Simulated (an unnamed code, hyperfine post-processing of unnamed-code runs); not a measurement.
# A contact shift by hand: 7Li in LiVP2O7

A spin-polarised calculation (DFT, PBEsol+U, plane-wave PAW, default files (PAW set soft_2), collinear spin, scalar-relativistic; the unnamed code) with all V moments parallel (S = 1 each) puts a spin density ρ↑ − ρ↓ of 0.004558 e/Å³, counted along the moments, at one Li nucleus (1 V through links of 93 to 98° (2)). Take g = 2, spin-only moments and Θ = 0 K (a pure Curie law); γ/2π of 7Li is 16.5483 MHz/T.

**Task.** Find the contact field, the hyperfine constant and the contact shift at 340 K and 290 K, supposing that the crystal is a paramagnet with these local moments at both.

1. A spin density ρ_s carries a moment density μB ρ_s, and the contact field is B_c = (2μ₀/3) μB ρ_s. For 1 e/Å³ that is 7.769 T, so B_c = 0.03541 T.

2. With H = A S·I summed over the ions, A = γB_c/(2πS) = 16.5483 × 0.03541 / 1 = 0.586 MHz.

3. In a field B0 the paramagnet reaches only a fraction of saturation, M/M_sat = g μB (S + 1) B0 / [3 k_B (T − Θ)]. At 340 K this is 2.6342e-03 per tesla, or 1.86 % at 7.05 T.

4. The shift is that fraction of B_c over B0, so B0 drops out: δ = 0.03541 × 2.6342e-03 × 10⁶ = 93 ppm at 340 K.

5. At 290 K it scales by (340 − Θ)/(290 − Θ) = 1.172, to 109 ppm.

6. The sign says that the spin at the nucleus is parallel to the V moments, as where half-filled orbitals delocalise onto the site. Over this level and the 2 others of the session's ladder with the same moment and an open gap (any hybrids aside), the field runs from 0.0343 to 0.0424 T. Orbital and pseudocontact parts are not included.

Measured cost: 49 s on 8 threads of Arm Neoverse V1, shared host (unnamed code, SCF and fields at the nuclei, PBEsol+U, spin-polarised, LiVP2O7, 22 atoms, k-mesh 4×4×4, cutoff 420 eV).

[Hosts, paths, dates, database ids (printed as entryN), source tags and the programs' standing remarks are cut or masked in the printed files.]
